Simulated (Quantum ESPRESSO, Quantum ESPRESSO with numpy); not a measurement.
# Strain and the band edges of GaN, part 2 of 2

Wanted: volume and shear deformation potentials of GaN, with elastic constants from the same runs. The cell was relaxed beforehand at this level; its volume lies 3.5 % under that of the starting entry.

Quantum ESPRESSO 7.5; DFT LDA, scalar-relativistic, plane waves, PseudoDojo norm-conserving pseudopotentials.

So far. Step 6 (Ground state of the strained cell: uniform, -1 %): The run ends at a pressure of 6.52 GPa. Step 8 (Ground state of the strained cell: along z, +1 %): The run ends at a pressure of -2.00 GPa.

### 10. Ground state of the strained cell: along z, -1 %

The same strain reversed: the difference of the two runs gives the linear term.

The cell differs from the one that the last finished run ended in (a 3.165 → 3.133 Å, b 3.165 → 3.133 Å, α 60.2 → 59.8°, β 60.2 → 59.8°, γ 59.7 → 60.3°).

The input, scf.in:

```
&CONTROL
  calculation = 'scf'
  prefix      = 'x'
  outdir      = './tmp'
  pseudo_dir  = './pseudo'
  tprnfor     = .true.
  tstress     = .true.
/
&SYSTEM
  ibrav       = 0
  nat         = 2
  ntyp        = 2
  ecutwfc     = 84.0
  occupations = 'fixed'
  nbnd        = 11
/
&ELECTRONS
  conv_thr         = 1.0d-10
  mixing_beta      = 0.7
  electron_maxstep = 100
/
ATOMIC_SPECIES
 Ga     69.7230  Ga.upf
 N      14.0070  N.upf
CELL_PARAMETERS angstrom
     0.000000000    2.226519994    2.204254794
     2.226519994    0.000000000    2.204254794
     2.226519994    2.226519994    0.000000000
ATOMIC_POSITIONS crystal
 Ga     0.000000000   0.000000000   0.000000000
 N      0.750000000   0.750000000   0.750000000
K_POINTS automatic
 8 8 8 0 0 0
```

The run is started by

```sh
OMP_NUM_THREADS=1 mpirun -n 4 pw.x -nk 4 -in scf.in > scf.out
```

The program printed:

```text
[banner, memory and clock lines left out]
Program PWSCF v.7.5

     Message from routine setup:
     using ibrav=0 with symmetry is DISCOURAGED, use correct ibrav instead

     G-vector sticks info

     bravais-lattice index     =            0
     lattice parameter (alat)  =       5.9206  a.u.
     unit-cell volume          =     147.4829 (a.u.)^3
     number of atoms/cell      =            2
     number of atomic types    =            2
     number of electrons       =        18.00
[...]
atom    2 type  2   force =    -0.00000000    0.00000000   -0.00000000

     Total force =     0.000000     Total SCF correction =     0.000000

     Computing stress (Cartesian axis) and pressure

          total   stress  (Ry/bohr**3)                   (kbar)     P=       20.61
   0.00011129  -0.00000000  -0.00000000           16.37       -0.00       -0.00
   0.00000000   0.00011129  -0.00000000            0.00       16.37       -0.00
  -0.00000000   0.00000000   0.00019777           -0.00        0.00       29.09

     XML data file, charge density, pseudopotentials, collected wavefunctions
[key lines of the parts left out:]
!    total energy              =    -173.54928718 Ry
convergence has been achieved in  13 iterations
```

It took 8.2 s on 4 MPI ranks of Arm Neoverse V1, shared host; peak memory 0.27 GiB.

The run ends at a pressure of 2.06 GPa.

### 11. Strained cell: along z, -1 %

The input, bands.in:

```
&CONTROL
  verbosity = 'high'
  calculation = 'bands'
  prefix      = 'x'
  outdir      = './tmp'
  pseudo_dir  = './pseudo'
/
&SYSTEM
  nbnd = 17
  ibrav       = 0
  nat         = 2
  ntyp        = 2
  ecutwfc     = 84.0
  occupations = 'fixed'
/
&ELECTRONS
  diago_full_acc = .true.
  diago_thr_init = 1.0d-9
  conv_thr         = 1.0d-10
  mixing_beta      = 0.7
  electron_maxstep = 100
/
ATOMIC_SPECIES
 Ga     69.7230  Ga.upf
 N      14.0070  N.upf
CELL_PARAMETERS angstrom
     0.000000000    2.226519994    2.204254794
     2.226519994    0.000000000    2.204254794
     2.226519994    2.226519994    0.000000000
ATOMIC_POSITIONS crystal
 Ga     0.000000000   0.000000000   0.000000000
 N      0.750000000   0.750000000   0.750000000
K_POINTS crystal
 2
   0.000000000  0.000000000  0.000000000 1
   0.000000000  0.000000000  0.000000000 1
```

The run is started by

```sh
OMP_NUM_THREADS=1 mpirun -n 4 pw.x -nk 4 -in bands.in > bands.out
```

The program printed:

```text
[banner, memory and clock lines left out]
Program PWSCF v.7.5

     Atomic positions and unit cell read from directory:
     ./tmp/x.save/

     Message from routine setup:
     using ibrav=0 with symmetry is DISCOURAGED, use correct ibrav instead

     Message from routine divide_et_impera:
     suboptimal parallelization: some nodes have no k-points

     G-vector sticks info

     bravais-lattice index     =            0
     lattice parameter (alat)  =       5.9206  a.u.
     unit-cell volume          =     147.4829 (a.u.)^3
     number of atoms/cell      =            2
[...]
Davidson diagonalization with overlap

     Computing kpt #:     1  of     1 on this pool

     ethr =  1.00E-09,  avg # of iterations = 38.0

     End of band structure calculation

          k = 0.0000 0.0000 0.0000 (  1909 PWs)   bands (ev):

    -5.2068  -2.7233  -2.7233  -2.7139  -2.3635  -2.3592  10.9685  10.9685
    11.0161  13.0599  21.4165  21.4436  21.4436  28.9057  29.9062  29.9062
    30.2527

          k = 0.0000 0.0000 0.0000 (  1909 PWs)   bands (ev):

    -5.2068  -2.7233  -2.7233  -2.7139  -2.3635  -2.3592  10.9685  10.9685
    11.0161  13.0599  21.4165  21.4436  21.4436  28.9057  29.9062  29.9062
    30.2527

     XML data file, pseudopotentials, collected wavefunctions
```

Run time: 1.2 s. Hardware: 4 MPI ranks; peak memory 0.27 GiB.

From the highest filled level of the list; bands 1 to 9 are filled. Levels at the listed points:

```
k1  k2  k3  band 7 (eV)  band 8 (eV)  band 9 (eV)  band 10 (eV)  band 11 (eV)  band 12 (eV)
 0   0   0      -0.0477      -0.0477            0         2.044          10.4         10.43
 0   0   0      -0.0477      -0.0477            0         2.044          10.4         10.43
```

### 12. Ground state of the strained cell: shear along [111], +1 %

A shear along [111] gives the trigonal potential and C44. The ions follow it, since the sublattices can shift against each other.

The cell differs from the one that the last finished run ended in (a 3.133 → 3.181 Å, b 3.133 → 3.181 Å, c 3.149 → 3.181 Å, α 59.8 → 58.7°, β 59.8 → 58.7°, γ 60.3 → 58.7°).

The input, relax.in:

```
&CONTROL
  calculation   = 'relax'
  prefix        = 'x'
  outdir        = './tmp'
  pseudo_dir    = './pseudo'
  tprnfor       = .true.
  tstress       = .true.
  forc_conv_thr = 1.5d-04
  etot_conv_thr = 1.0d-06
  nstep         = 40
/
&SYSTEM
  ibrav       = 0
  nat         = 2
  ntyp        = 2
  ecutwfc     = 84.0
  occupations = 'fixed'
  nbnd        = 11
/
&ELECTRONS
  conv_thr         = 1.0d-10
  mixing_beta      = 0.7
  electron_maxstep = 100
/
&IONS
/
ATOMIC_SPECIES
 Ga     69.7230  Ga.upf
 N      14.0070  N.upf
CELL_PARAMETERS angstrom
     0.044530400    2.248785194    2.248785194
     2.248785194    0.044530400    2.248785194
     2.248785194    2.248785194    0.044530400
ATOMIC_POSITIONS crystal
 Ga     0.000000000   0.000000000   0.000000000
 N      0.750000000   0.750000000   0.750000000
K_POINTS automatic
 8 8 8 0 0 0
```

The run is started by

```sh
OMP_NUM_THREADS=1 mpirun -n 4 pw.x -nk 4 -in relax.in > relax.out
```

The program printed:

```text
[banner, memory and clock lines left out]
Program PWSCF v.7.5

     Message from routine setup:
     using ibrav=0 with symmetry is DISCOURAGED, use correct ibrav instead

     G-vector sticks info

     bravais-lattice index     =            0
     lattice parameter (alat)  =       6.0104  a.u.
     unit-cell volume          =     148.9282 (a.u.)^3
     number of atoms/cell      =            2
     number of atomic types    =            2
     number of electrons       =        18.00
[...]
Gradient error          =      5.1E-06 Ry/Bohr

     bfgs converged in   4 scf cycles and   3 bfgs steps
     (criteria: energy <  1.0E-06 Ry, force <  1.5E-04 Ry/Bohr)

     End of BFGS Geometry Optimization

     Final energy             =    -173.5484520206 Ry

     File ./tmp/x.bfgs deleted, as requested
Begin final coordinates

ATOMIC_POSITIONS (crystal)
Ga              -0.0014553026       -0.0014553026       -0.0014553026
N                0.7514553026        0.7514553026        0.7514553026
End final coordinates

     XML data file, charge density, pseudopotentials, collected wavefunctions
[key lines of the parts left out:]
!    total energy              =    -173.54845202 Ry
convergence has been achieved in   5 iterations
```

The job ended after 22 s (4 MPI ranks; peak memory 0.27 GiB).

The relaxation ends 1.6 meV an atom lower, with a largest force of 2.3e-4 eV/Å.

### 13. Strained cell: shear along [111], +1 %

The input, bands.in:

```
&CONTROL
  verbosity = 'high'
  calculation   = 'bands'
  prefix        = 'x'
  outdir        = './tmp'
  pseudo_dir    = './pseudo'
/
&SYSTEM
  nbnd = 17
  ibrav       = 0
  nat         = 2
  ntyp        = 2
  ecutwfc     = 84.0
  occupations = 'fixed'
/
&ELECTRONS
  diago_full_acc = .true.
  diago_thr_init = 1.0d-9
  conv_thr         = 1.0d-10
  mixing_beta      = 0.7
  electron_maxstep = 100
/
ATOMIC_SPECIES
 Ga     69.7230  Ga.upf
 N      14.0070  N.upf
CELL_PARAMETERS angstrom
     0.044530400    2.248785194    2.248785194
     2.248785194    0.044530400    2.248785194
     2.248785194    2.248785194    0.044530400
ATOMIC_POSITIONS crystal
 Ga    -0.001455303  -0.001455303  -0.001455303
 N      0.751455303   0.751455303   0.751455303
K_POINTS crystal
 2
   0.000000000  0.000000000  0.000000000 1
   0.000000000  0.000000000  0.000000000 1
```

The run is started by

```sh
OMP_NUM_THREADS=1 mpirun -n 4 pw.x -nk 4 -in bands.in > bands.out
```

The program printed:

```text
[banner, memory and clock lines left out]
Program PWSCF v.7.5

     Atomic positions and unit cell read from directory:
     ./tmp/x.save/

     Message from routine setup:
     using ibrav=0 with symmetry is DISCOURAGED, use correct ibrav instead

     Message from routine divide_et_impera:
     suboptimal parallelization: some nodes have no k-points

     G-vector sticks info

     bravais-lattice index     =            0
     lattice parameter (alat)  =       6.0104  a.u.
     unit-cell volume          =     148.9282 (a.u.)^3
     number of atoms/cell      =            2
[...]
Davidson diagonalization with overlap

     Computing kpt #:     1  of     1 on this pool

     ethr =  1.00E-09,  avg # of iterations = 34.0

     End of band structure calculation

          k = 0.0000 0.0000 0.0000 (  1947 PWs)   bands (ev):

    -5.2822  -2.8781  -2.8674  -2.8674  -2.5232  -2.5232  10.6788  10.8924
    10.8924  12.8055  20.7810  21.4453  21.4453  28.5527  29.6490  29.8950
    29.8950

          k = 0.0000 0.0000 0.0000 (  1947 PWs)   bands (ev):

    -5.2822  -2.8781  -2.8674  -2.8674  -2.5232  -2.5232  10.6788  10.8924
    10.8924  12.8055  20.7810  21.4453  21.4453  28.5527  29.6490  29.8950
    29.8950

     XML data file, pseudopotentials, collected wavefunctions
```

Wall time 1.2 s (4 MPI ranks); peak memory 0.27 GiB.

From the highest filled level of the list; bands 1 to 9 are filled. Levels at the listed points:

```csv
k1,k2,k3,band 7 (eV),band 8 (eV),band 9 (eV),band 10 (eV),band 11 (eV),band 12 (eV)
0,0,0,-0.2136,0,0,1.913,9.889,10.55
0,0,0,-0.2136,0,0,1.913,9.889,10.55
```

### 14. Ground state of the strained cell: shear along [111], -1 %

The opposite sign, so that central differences cancel the even orders.

The cell differs from the one that the last finished run ended in (a 3.181 → 3.118 Å, b 3.181 → 3.118 Å, c 3.181 → 3.118 Å, α 58.7 → 61.3°, β 58.7 → 61.3°, γ 58.7 → 61.3°).

Changes to relax.in since step 12:

```diff
@@ -30,5 +30,5 @@
 CELL_PARAMETERS angstrom
-     0.044530400    2.248785194    2.248785194
-     2.248785194    0.044530400    2.248785194
-     2.248785194    2.248785194    0.044530400
+    -0.044530400    2.204254794    2.204254794
+     2.204254794   -0.044530400    2.204254794
+     2.204254794    2.204254794   -0.044530400
 ATOMIC_POSITIONS crystal
```

The run is started by

```sh
OMP_NUM_THREADS=1 mpirun -n 4 pw.x -nk 4 -in relax.in > relax.out
```

The program printed:

```text
[banner, memory and clock lines left out]
Program PWSCF v.7.5

     Message from routine setup:
     using ibrav=0 with symmetry is DISCOURAGED, use correct ibrav instead

     G-vector sticks info

     bravais-lattice index     =            0
     lattice parameter (alat)  =       5.8914  a.u.
     unit-cell volume          =     148.9276 (a.u.)^3
     number of atoms/cell      =            2
     number of atomic types    =            2
     number of electrons       =        18.00
[...]
Gradient error          =      4.8E-06 Ry/Bohr

     bfgs converged in   4 scf cycles and   3 bfgs steps
     (criteria: energy <  1.0E-06 Ry, force <  1.5E-04 Ry/Bohr)

     End of BFGS Geometry Optimization

     Final energy             =    -173.5484647097 Ry

     File ./tmp/x.bfgs deleted, as requested
Begin final coordinates

ATOMIC_POSITIONS (crystal)
Ga               0.0016310238        0.0016310238        0.0016310238
N                0.7483689762        0.7483689762        0.7483689762
End final coordinates

     XML data file, charge density, pseudopotentials, collected wavefunctions
[key lines of the parts left out:]
!    total energy              =    -173.54846471 Ry
convergence has been achieved in   5 iterations
```

Run time: 22 s. Hardware: 4 MPI ranks; peak memory 0.27 GiB; 86 s of CPU time.

The relaxation ends 2.2 meV an atom lower, with a largest force of 2.1e-4 eV/Å.

### 15. Strained cell: shear along [111], -1 %

Changes to bands.in since step 13:

```diff
@@ -26,8 +26,8 @@
 CELL_PARAMETERS angstrom
-     0.044530400    2.248785194    2.248785194
-     2.248785194    0.044530400    2.248785194
-     2.248785194    2.248785194    0.044530400
+    -0.044530400    2.204254794    2.204254794
+     2.204254794   -0.044530400    2.204254794
+     2.204254794    2.204254794   -0.044530400
 ATOMIC_POSITIONS crystal
- Ga    -0.001455303  -0.001455303  -0.001455303
- N      0.751455303   0.751455303   0.751455303
+ Ga     0.001631024   0.001631024   0.001631024
+ N      0.748368976   0.748368976   0.748368976
 K_POINTS crystal
```

The run is started by

```sh
OMP_NUM_THREADS=1 mpirun -n 4 pw.x -nk 4 -in bands.in > bands.out
```

The program printed:

```text
[banner, memory and clock lines left out]
Program PWSCF v.7.5

     Atomic positions and unit cell read from directory:
     ./tmp/x.save/

     Message from routine setup:
     using ibrav=0 with symmetry is DISCOURAGED, use correct ibrav instead

     Message from routine divide_et_impera:
     suboptimal parallelization: some nodes have no k-points

     G-vector sticks info

     bravais-lattice index     =            0
     lattice parameter (alat)  =       5.8914  a.u.
     unit-cell volume          =     148.9276 (a.u.)^3
     number of atoms/cell      =            2
[...]
Davidson diagonalization with overlap

     Computing kpt #:     1  of     1 on this pool

     ethr =  1.00E-09,  avg # of iterations = 35.0

     End of band structure calculation

          k = 0.0000 0.0000 0.0000 (  1945 PWs)   bands (ev):

    -5.2819  -2.8754  -2.8754  -2.8618  -2.5232  -2.5232  10.7561  10.7561
    10.9512  12.8080  20.9811  20.9811  21.7073  28.5708  29.6746  29.6746
    30.0749

          k = 0.0000 0.0000 0.0000 (  1945 PWs)   bands (ev):

    -5.2819  -2.8754  -2.8754  -2.8618  -2.5232  -2.5232  10.7561  10.7561
    10.9512  12.8080  20.9811  20.9811  21.7073  28.5708  29.6746  29.6746
    30.0749

     XML data file, pseudopotentials, collected wavefunctions
```

Elapsed: 1.2 s, on 4 MPI ranks; peak memory 0.27 GiB; 4.3 s of CPU time.

From the highest filled level of the list; bands 1 to 9 are filled. Levels at the listed points:

```
k1  k2  k3  band 7 (eV)  band 8 (eV)  band 9 (eV)  band 10 (eV)  band 11 (eV)  band 12 (eV)
 0   0   0       -0.195       -0.195            0         1.857         10.03         10.03
 0   0   0       -0.195       -0.195            0         1.857         10.03         10.03
```

### 16. Deformation potentials

Levels of different cells share no zero. Differences between bands need none; single edges are taken against the potential at the nuclei.

This step: DFT LDA, scalar-relativistic, plane waves, PseudoDojo norm-conserving pseudopotentials (Quantum ESPRESSO with numpy post-processing).

Numbers from this step:

```
bulk modulus                            : 203.4 GPa
conduction volume potential             : -6.381 eV, from the electrostatic potential at the nuclei
valence volume potential                : 0.253 eV, from the electrostatic potential at the nuclei
C11                                     : 290 GPa
C12                                     : 159.4 GPa
C44                                     : 160.7 GPa
shear deformation potential b           : -1.603 eV (Bir-Pikus, valence band at Γ)
shear deformation potential d           : -3.932 eV (Bir-Pikus, valence band at Γ)
effective acoustic potentials           : 6.38, 5.55 eV, electrons and holes, as the scattering model takes them: the volume part, with a shear part where a uniaxial potential or b and d were obtained; below cubic symmetry the r.m.s. over the strain directions that were run, each counted once
volume deformation potential of the gap : -6.634 eV, dE_gap/dlnV
pressure coefficient of the gap         : 32.6 meV/GPa
```

Central differences at +-0.01; hydro per unit volume strain; trig: xy = yz = xz; mean over a degenerate set; potential at the nuclei: smooth potential under a Gaussian of 0.2 Å, mean over atoms; neither reference gives absolute potentials. Deformation, by row:

```csv
strain,band,point,kx (Å⁻¹),ky (Å⁻¹),kz (Å⁻¹),"dE/d(strain), from the electrostatic potential at the nuclei (eV)",the same from the deepest semicore band (eV),lowest branch less the mean (eV),highest branch less the mean (eV)
hydro,conduction,Γ,0,0,0,-6.381,-,-,-
hydro,valence,Γ,0,0,0,0.253,-,0,0
zz,conduction,Γ,0,0,0,-6.384,-,-,-
zz,valence,Γ,0,0,0,0.256,-,-3.206,1.603
trig,conduction,Γ,0,0,0,-0.123,-,-,-
trig,valence,Γ,0,0,0,0.003,-,-13.62,6.81
```

One per cent more volume, by uniform scaling, moves the gap of 2.01 eV by -66 meV.

### 17. What came out

| Quantity | Value |
| --- | --- |
| bulk modulus | 203.4 GPa |
| conduction volume potential | -6.381 eV, from the electrostatic potential at the nuclei |
| valence volume potential | 0.253 eV, from the electrostatic potential at the nuclei |
| C11 | 290 GPa |
| C12 | 159.4 GPa |
| C44 | 160.7 GPa |
| shear deformation potential b | -1.603 eV (Bir-Pikus, valence band at Γ) |
| shear deformation potential d | -3.932 eV (Bir-Pikus, valence band at Γ) |
| effective acoustic potentials | 6.38, 5.55 eV, electrons and holes, as the scattering model takes them: the volume part, with a shear part where a uniaxial potential or b and d were obtained; below cubic symmetry the r.m.s. over the strain directions that were run, each counted once |
| volume deformation potential of the gap | -6.634 eV, dE_gap/dlnV |
| pressure coefficient of the gap | 32.6 meV/GPa |

What this shows: The gap changes by -6.63 eV per unit of uniform volume strain, and by 33 meV per GPa of hydrostatic pressure. Uniform shrinking of the cell opens the gap. Differences between bands need no reference. Shifts of a single edge depend on the reference, and the one used here is not absolute. Spin–orbit coupling is left out, which can shift and split bands of the heavier elements.

[Launcher and loader lines and one remark on files are left out of these logs.]

[Logs are printed without paths, hosts, clocks, repeated set-up lines and the standing remarks that a program may print on its own settings, such as how far it seeks lower states.]

[Hosts, paths, dates, database ids (printed as entryN), source tags and the programs' standing remarks are cut or masked in the printed files.]
